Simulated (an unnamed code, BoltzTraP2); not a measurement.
# How the level of theory moves the band edges of Bi2Te3 (Tellurobismuthite)

Wanted: gap, extrema and masses of Bi2Te3 (Tellurobismuthite) under several levels of theory at one cell.

Main program and level: unnamed code; DFT PBEsol, scalar-relativistic, plane waves, PAW, in the first sound run; inputs show where later runs differ.

Experimental background.

For Bi2Te3, rhombohedral (individual Bi2Te3, 300 K), “Metavalently bonded tellurides: the essence of improved thermoelectric performance in elemental Te” (2024, pmc:11014947) gives, by FTIR optical absorption: band gap (indirect optical gap from Tauc plot) 0.14 eV [Tauc-plot optical gap of a polycrystalline sample; carrier density not given …].

Report form: the programs' logs are mostly left out.

### 1. Starting point

Symmetry: R-3m, No. 166, trigonal system. The conventional cell has a = 4.386 Å, b = 4.386 Å, c = 30.497 Å, α = 90.00°, β = 90.00°, γ = 120.00°. Nearest to Bi lie 6 Te at 3.07 to 3.25 Å. Nearest to Te lie 6 Bi at 3.25 Å. Nearest to Te lie 3 Bi at 3.07 Å. Farther neighbours and most contacts between anions are not listed.

### 2. The cell as tabulated

The cell keeps its given size, so that the results do not carry the functional's error in volume. The ions relax in it.

The input, input.yaml:

```yaml
crystal:
  lattice:
    - [2.193, 1.266129, 10.165667]
    - [-2.193, 1.266129, 10.165667]
    - [0.0, -2.532258, 10.165667]
  atoms:
    - { symbol: Bi, position: [0.4, 0.4, 0.4] }
    - { symbol: Bi, position: [0.6, 0.6, 0.6] }
    - { symbol: Te, position: [1.0, 0.0, 0.0] }
    - { symbol: Te, position: [0.2095, 0.2095, 0.2095] }
    - { symbol: Te, position: [0.7905, 0.7905, 0.7905] }
kpoints:
  mp_grid: { grid: [9, 9, 9] }
hamiltonian:
  xc: pbesol
scf:
  occupations: { method: gaussian, width: 0.01 }
output:
  forces: true
  stress: true
  eigenvalues: true
  populations: true
  write_density: true
  write_potential: true
  elf: true
  volumetric_format: npy
relax:
  adjacent_minimum: "off"
  f_tol: 0.001
  max_steps: 60
```

Run with:

```bash
> dft run input.yaml --threads 4 --pin off --max-ram 16384MiB --backend cpu --events-out ev --progress --plain --runs-dir out
```

It took 50 s on 4 threads of Arm Neoverse V2, shared host; peak memory 0.85 GiB; 3.3 min of CPU time.

Relaxation path:

```csv
step,energy less that of the first step (eV),largest force component (eV/Å)
1,0.0000,0.1223
2,-0.0030,0.0581
3,-0.0034,0.0026
4,-0.0034,0.0026
5,-0.0034,0.0000
```

Forces are held to the 12 operations that the run works with; a distortion that breaks them can't arise in this run.

The atoms that moved most (Å):

```csv
atom,dx,dy,dz,length
Te5,0.000,0.000,-0.033,0.033
Te4,0.000,0.000,0.033,0.033
Bi1,0.000,0.000,-0.012,0.012
Bi2,0.000,0.000,0.012,0.012
```

The relaxed structure:

```cif
data_structure
_symmetry_space_group_name_H-M 'P 1'
_symmetry_Int_Tables_number 1
_cell_length_a 10.4763
_cell_length_b 10.4763
_cell_length_c 10.4763
_cell_angle_alpha 24.166
_cell_angle_beta 24.166
_cell_angle_gamma 24.166
_cell_volume 169.36
loop_
_atom_site_label
_atom_site_type_symbol
_atom_site_fract_x
_atom_site_fract_y
_atom_site_fract_z
_atom_site_occupancy
Bi1 Bi 0.39961 0.39961 0.39961 1
Bi2 Bi 0.60039 0.60039 0.60039 1
Te3 Te 0.00000 0.00000 0.00000 1
Te4 Te 0.21057 0.21057 0.21057 1
Te5 Te 0.78943 0.78943 0.78943 1
```

Numbers from this step:

| Quantity | Value |
| --- | --- |
| free energy | -45189.6571 eV |
| pressure | -0.2650 GPa |
| energy per atom | -9037.9314 eV |
| volume per atom | 33.87 Å³ |
| VBM k | 0, 0, 0 |
| CBM k | 0, 0, 0 |
| gap on the ground-state mesh | 0.2376 eV |
| direct gap on the ground-state mesh | 0.2376 eV |

### 3. Effective masses

The curvature is taken from levels at small steps around each extremum, in 13 directions and at two step lengths.

The input, input.yaml:

```yaml
crystal:
  lattice:
    - [2.1929998785, 1.2661290702, 10.165667]
    - [-2.1929998785, 1.2661290702, 10.165667]
    - [0.0, -2.5322581403, 10.165667]
  atoms:
    - { symbol: Bi, position: [0.3996050161, 0.3996050161, 0.3996050161] }
    - { symbol: Bi, position: [0.6003949839, 0.6003949839, 0.6003949839] }
    - { symbol: Te, position: [1.0, 0.0, 0.0] }
    - { symbol: Te, position: [0.2105675297, 0.2105675297, 0.2105675297] }
    - { symbol: Te, position: [0.7894324703, 0.7894324703, 0.7894324703] }
kpoints:
  mp_grid: { grid: [9, 9, 9] }
hamiltonian:
  xc: pbesol
scf:
  occupations: { method: gaussian, width: 0.01 }
  n_extra_bands: 11
output:
  eigenvalues: true
  eigenstates:
    kpoints:
      - [0.0, 0.0, 0.0]
      - [0.002792214, -0.002792214, 0.0]
      - [0.001612086, 0.001612086, -0.003224171]
      - [0.012943329, 0.012943329, 0.012943329]
      - [0.00311431, -0.000834477, -0.002279833]
      - [0.000834477, -0.00311431, 0.002279833]
      - [0.011126709, 0.007177922, 0.009152316]
      - [-0.007177922, -0.011126709, -0.009152316]
      [... 257 more points cut here ...]
checkpoint:
  read: start.run
  write: ck
  compress: false
  write_wavefunctions: false
  write_every: 100000
```

Wall time 35 s (4 threads); peak memory 1.2 GiB; 2.3 min of CPU time.

This step gave:

| Item | Value |
| --- | --- |
| gap | 0.2376 eV |
| least direct gap at the extrema | 0.2376 eV |

Principal masses from central differences at 0.008 and 0.03 1/Å; none where several bands meet, where no mass tensor could be fitted or where the gap at the point is too small for a parabola. Band extrema:

```csv
band,point,k1,k2,k3,valleys in the zone,degeneracy,E - E_VBM (eV),direct gap there (eV),m1 (m_e),m2 (m_e),m3 (m_e),DOS mass of one valley (m_e),conductivity mass (m_e),non-parabolicity (1/eV)
conduction,Γ,0,0,0,1,1,0.2376,0.2376,0.0696,0.0696,0.129,0.0855,0.0822,3.4
conduction,"(0.3,0.4,0.4)",0.2983,0.3995,0.3995,6,1,0.4754,0.6119,0.0639,0.0909,0.298,0.12,0.1,3.5
conduction,L,0,0,-0.5,3,1,0.5731,1.087,0.0646,0.107,1.91,0.236,0.118,1.4
valence,Γ,0,0,0,1,1,0,0.2376,0.0618,0.0618,0.138,0.0808,0.0758,3.4
valence,"(0.32,0.4,0.4)",0.3162,0.3974,0.3974,6,1,-0.1032,0.6083,0.0946,0.116,0.24,0.138,0.129,2.2
```

The refined gap is 0.238 eV, within a few meV of the value on the ground-state mesh. Spin–orbit coupling is left out, and with these heavy atoms it can move the edges and change the masses.

### 4. Self-consistent run, PBE with spin–orbit coupling

This step: DFT PBE, spin-orbit coupling, plane waves, PAW (unnamed code).

input.yaml, the sections that differ from step 3:

```yaml
hamiltonian:
  xc: pbe
  pseudopotentials: { kind: paw_fr }
scf:
  occupations: { method: gaussian, width: 0.01 }
output:
  forces: true
  stress: true
  eigenvalues: true
  populations: true
magnetization:
  noncollinear: true
  spin_orbit: true
# crystal, kpoints: as in step 3
# checkpoint: removed
```

Elapsed: 80 s, on 4 threads; peak memory 2.4 GiB.

This step gave:

| Property | Result |
| --- | --- |
| free energy | -45825.6792 eV |
| pressure | 2.662 GPa |
| energy per atom | -9165.1358 eV |
| VBM k | 0.3333, 0.4444, 0.4444 |
| CBM k | 0.3333, 0.4444, 0.4444 |
| gap on the ground-state mesh | 0.1388 eV |
| direct gap on the ground-state mesh | 0.1388 eV |

For the gap on the ground-state mesh, step 3 gave 0.238 eV; this run, with PBE spin-orbit and other band count, gives 0.139 eV.

### 5. Effective masses, PBE with spin–orbit coupling

input.yaml, the sections that differ from step 4:

```yaml
scf:
  occupations: { method: gaussian, width: 0.01 }
  n_extra_bands: 22
output:
  eigenvalues: true
  eigenstates:
    kpoints:
      - [0.341985219, 0.435627491, 0.435627491]
      - [0.344777433, 0.432835277, 0.435627491]
      - [0.343597304, 0.437239576, 0.43240332]
      - [0.354928548, 0.44857082, 0.44857082]
      - [0.345099529, 0.434793014, 0.433347657]
      - [0.342819696, 0.432513181, 0.437907324]
      - [0.353111928, 0.442805413, 0.444779807]
      - [0.334807296, 0.424500781, 0.426475175]
      [... 257 more points cut here ...]
checkpoint:
  read: start.run
  write: ck
  compress: false
  write_wavefunctions: false
  write_every: 100000
# crystal, kpoints, hamiltonian, magnetization: as in step 4
```

Run time: 8.2 min. Hardware: 4 threads; peak memory 4 GiB; 33 min of CPU time.

This step gave:

```yaml
free_energy: -45825.6793 eV
energy_per_atom: -9165.1359 eV
gap: 0.0888 eV
valence_splittings: 0.7399, 1.092 eV below the top, at the valence-band maximum
least_direct_gap_at_the_extrema: 0.1077 eV
```

Principal masses from central differences at 0.008 and 0.03 1/Å; none where several bands meet, where no mass tensor could be fitted or where the gap at the point is too small for a parabola. Band extrema:

```csv
band,point,k1,k2,k3,valleys in the zone,degeneracy,E - E_VBM (eV),direct gap there (eV),m1 (m_e),m2 (m_e),m3 (m_e),DOS mass of one valley (m_e),conductivity mass (m_e),non-parabolicity (1/eV)
conduction,"(0.34,0.44,0.44)",0.342,0.4356,0.4356,6,2,0.0888,0.1077,-,-,-,-,-,-
conduction,L,0,0,-0.5,3,2,0.3977,0.6605,0.0445,0.117,3.23,0.256,0.0958,1.6
conduction,"(0,0.41,0.59)",0,0.4111,-0.4111,6,2,0.5532,0.9078,0.0684,0.156,0.415,0.164,0.128,1.8
valence,"(0.36,0.36,0.53)",0.3621,0.3621,-0.4705,6,2,0,0.2155,0.021,0.0927,1.27,0.135,0.0506,4.4
valence,"(0,0.42,0.58)",0,0.4182,-0.4182,6,2,-0.3456,0.909,0.089,0.146,1.29,0.256,0.159,3.3
```

The gap goes from 0.24 eV at the first level to 0.09 eV.

### 6. Self-consistent run, BLYP

This step: DFT BLYP, scalar-relativistic, plane waves, PAW (unnamed code).

input.yaml, the sections that differ from step 5:

```yaml
hamiltonian:
  xc: blyp
scf:
  occupations: { method: gaussian, width: 0.01 }
output:
  forces: true
  stress: true
  eigenvalues: true
  populations: true
  write_density: true
  write_potential: true
  elf: true
  volumetric_format: npy
# crystal, kpoints: as in step 5
# magnetization: removed
# checkpoint: removed
```

The job ended after 13 s (4 threads; peak memory 0.82 GiB).

This step gave:

- free energy: -45843.0242 eV
- pressure: 5.768 GPa
- energy per atom: -9168.6048 eV
- VBM k: 0, 0, 0
- CBM k: 0, 0, 0
- gap on the ground-state mesh: 0.3282 eV
- direct gap on the ground-state mesh: 0.3282 eV

Between step 3 and this run (BLYP and other band count) the value for the gap on the ground-state mesh moves from 0.238 eV to 0.328 eV.

### 7. Effective masses, BLYP

The geometry of step 3 again, with the functional changed.

input.yaml, the sections that differ from step 6:

```yaml
scf:
  occupations: { method: gaussian, width: 0.01 }
  n_extra_bands: 11
output:
  eigenvalues: true
  eigenstates:
    kpoints:
      - [0.0, 0.0, 0.0]
      - [0.002792214, -0.002792214, 0.0]
      - [0.001612086, 0.001612086, -0.003224171]
      - [0.012943329, 0.012943329, 0.012943329]
      - [0.00311431, -0.000834477, -0.002279833]
      - [0.000834477, -0.00311431, 0.002279833]
      - [0.011126709, 0.007177922, 0.009152316]
      - [-0.007177922, -0.011126709, -0.009152316]
      [... 257 more points cut here ...]
checkpoint:
  read: start.run
  write: ck
  compress: false
  write_wavefunctions: false
  write_every: 100000
# crystal, kpoints, hamiltonian: as in step 6
```

Total energies of two functionals don't compare.

It took 35 s on 4 threads; peak memory 1.2 GiB.

This step gave:

```yaml
gap: 0.3282 eV
least_direct_gap_at_the_extrema: 0.3282 eV
```

Principal masses from central differences at 0.008 and 0.03 1/Å; none where several bands meet, where no mass tensor could be fitted or where the gap at the point is too small for a parabola; further search points (duplicates, points on the flank of a listed extremum, points without a mass tensor) are left out. Band extrema:

```csv
band,point,k1,k2,k3,valleys in the zone,degeneracy,E - E_VBM (eV),direct gap there (eV),m1 (m_e),m2 (m_e),m3 (m_e),DOS mass of one valley (m_e),conductivity mass (m_e),non-parabolicity (1/eV)
conduction,Γ,0,0,0,1,1,0.3282,0.3282,0.0789,0.0789,0.169,0.102,0.0959,3.5
conduction,"(0.3,0.4,0.4)",0.2954,0.3986,0.3986,6,1,0.5155,0.6699,0.0711,0.0982,0.27,0.123,0.107,3.3
valence,Γ,0,0,0,1,1,0,0.3282,0.0629,0.0629,0.18,0.0893,0.0803,2.9
valence,"(0.28,0.36,0.36)",0.2833,0.3569,0.3569,6,1,-0.1267,0.6676,0.082,0.114,0.821,0.197,0.135,1.6
```

The gap goes from 0.24 eV at the first level to 0.33 eV.

### 8. Ground state, r2SCAN

The same cell under r2SCAN, with the cutoff that its files recommend.

This step: DFT r2SCAN, scalar-relativistic, plane waves, PAW (unnamed code).

input.yaml, the sections that differ from step 7:

```yaml
hamiltonian:
  xc: r2scan
scf:
  occupations: { method: gaussian, width: 0.01 }
output:
  forces: true
  stress: true
  eigenvalues: true
  populations: true
# crystal, kpoints: as in step 7
# checkpoint: removed
```

The job ended after 21 s (4 threads; peak memory 1.2 GiB; 83 s of CPU time).

Numbers from this step:

```
free energy                         : -45807.8641 eV
pressure                            : 1.622 GPa
energy per atom                     : -9161.5728 eV
gap on the ground-state mesh        : 0.5271 eV
direct gap on the ground-state mesh : 0.5271 eV
```

For the gap on the ground-state mesh, step 6 gave 0.328 eV; this run, with r2SCAN and cutoff 500 eV, gives 0.527 eV.

### 9. Effective masses, r2SCAN

Against step 7, at the same geometry, the functional and the cutoff change.

input.yaml, the sections that differ from step 8:

```yaml
scf:
  occupations: { method: gaussian, width: 0.01 }
  n_extra_bands: 11
output:
  eigenvalues: true
  eigenstates:
    kpoints:
      - [0.0, 0.0, 0.0]
      - [0.002792214, -0.002792214, 0.0]
      - [0.001612086, 0.001612086, -0.003224171]
      - [0.012943329, 0.012943329, 0.012943329]
      - [0.00311431, -0.000834477, -0.002279833]
      - [0.000834477, -0.00311431, 0.002279833]
      - [0.011126709, 0.007177922, 0.009152316]
      - [-0.007177922, -0.011126709, -0.009152316]
      [... 257 more points cut here ...]
checkpoint:
  read: start.run
  write: ck
  compress: false
  write_wavefunctions: false
  write_every: 100000
# crystal, kpoints, hamiltonian: as in step 8
```

The cutoff isn't typed and follows the default for these files.

Wall time 57 s (4 threads); peak memory 1.7 GiB; 3.8 min of CPU time.

Numbers from this step:

```yaml
gap: 0.5271 eV
least_direct_gap_at_the_extrema: 0.5271 eV
```

Principal masses from central differences at 0.008 and 0.03 1/Å; none where several bands meet, where no mass tensor could be fitted or where the gap at the point is too small for a parabola; further search points (duplicates, points on the flank of a listed extremum, points without a mass tensor) are left out. Band extrema:

```csv
band,point,k1,k2,k3,valleys in the zone,degeneracy,E - E_VBM (eV),direct gap there (eV),m1 (m_e),m2 (m_e),m3 (m_e),DOS mass of one valley (m_e),conductivity mass (m_e),non-parabolicity (1/eV)
conduction,Γ,0,0,0,1,1,0.5271,0.5271,0.0884,0.0884,0.266,0.128,0.114,4
conduction,L,0,0,-0.5,3,1,0.8018,1.368,0.0734,0.125,1.91,0.259,0.135,1.4
valence,Γ,0,0,0,1,1,0,0.5271,0.0625,0.0625,0.289,0.104,0.0847,2.3
valence,"(0.31,0.38,0.38)",0.3085,0.385,0.385,6,1,-0.1373,0.8393,0.0901,0.147,0.396,0.174,0.147,1.9
```

The gap goes from 0.24 eV at the first level to 0.53 eV.

### 10. Self-consistent run, PBE

This step: DFT PBE, scalar-relativistic, plane waves, PAW (unnamed code).

input.yaml, the sections that differ from step 9:

```yaml
hamiltonian:
  xc: pbe
scf:
  occupations: { method: gaussian, width: 0.01 }
output:
  forces: true
  stress: true
  eigenvalues: true
  populations: true
# crystal, kpoints: as in step 9
# checkpoint: removed
```

It took 11 s on 4 threads; peak memory 0.81 GiB.

This step gave:

* free energy: -45734.1079 eV
* pressure: 2.242 GPa
* energy per atom: -9146.8216 eV
* gap on the ground-state mesh: 0.2925 eV
* direct gap on the ground-state mesh: 0.2925 eV

Against step 8 (now PBE and cutoff 420 eV), the gap on the ground-state mesh goes from 0.527 to 0.293 eV and the pressure goes from 1.62 GPa to 2.24 GPa.

### 11. Effective masses, PBE

The geometry of step 9 again, with the functional and the cutoff changed.

input.yaml, the sections that differ from step 10:

```yaml
scf:
  occupations: { method: gaussian, width: 0.01 }
  n_extra_bands: 11
output:
  eigenvalues: true
  eigenstates:
    kpoints:
      - [0.0, 0.0, 0.0]
      - [0.002792214, -0.002792214, 0.0]
      - [0.001612086, 0.001612086, -0.003224171]
      - [0.012943329, 0.012943329, 0.012943329]
      - [0.00311431, -0.000834477, -0.002279833]
      - [0.000834477, -0.00311431, 0.002279833]
      - [0.011126709, 0.007177922, 0.009152316]
      - [-0.007177922, -0.011126709, -0.009152316]
      [... 257 more points cut here ...]
checkpoint:
  read: start.run
  write: ck
  compress: false
  write_wavefunctions: false
  write_every: 100000
# crystal, kpoints, hamiltonian: as in step 10
```

Wall time 34 s (4 threads); peak memory 1.2 GiB; 2.2 min of CPU time.

Numbers from this step:

* gap: 0.2925 eV
* least direct gap at the extrema: 0.2925 eV

[end of part 1 of 2]

[Launcher and loader lines and one remark on files are left out of these logs.]

[Logs are printed without paths, hosts, clocks, repeated set-up lines and the standing remarks that a program may print on its own settings, such as how far it seeks lower states.]

[Hosts, paths, dates, database ids (printed as entryN), source tags and the programs' standing remarks are cut or masked in the printed files.]
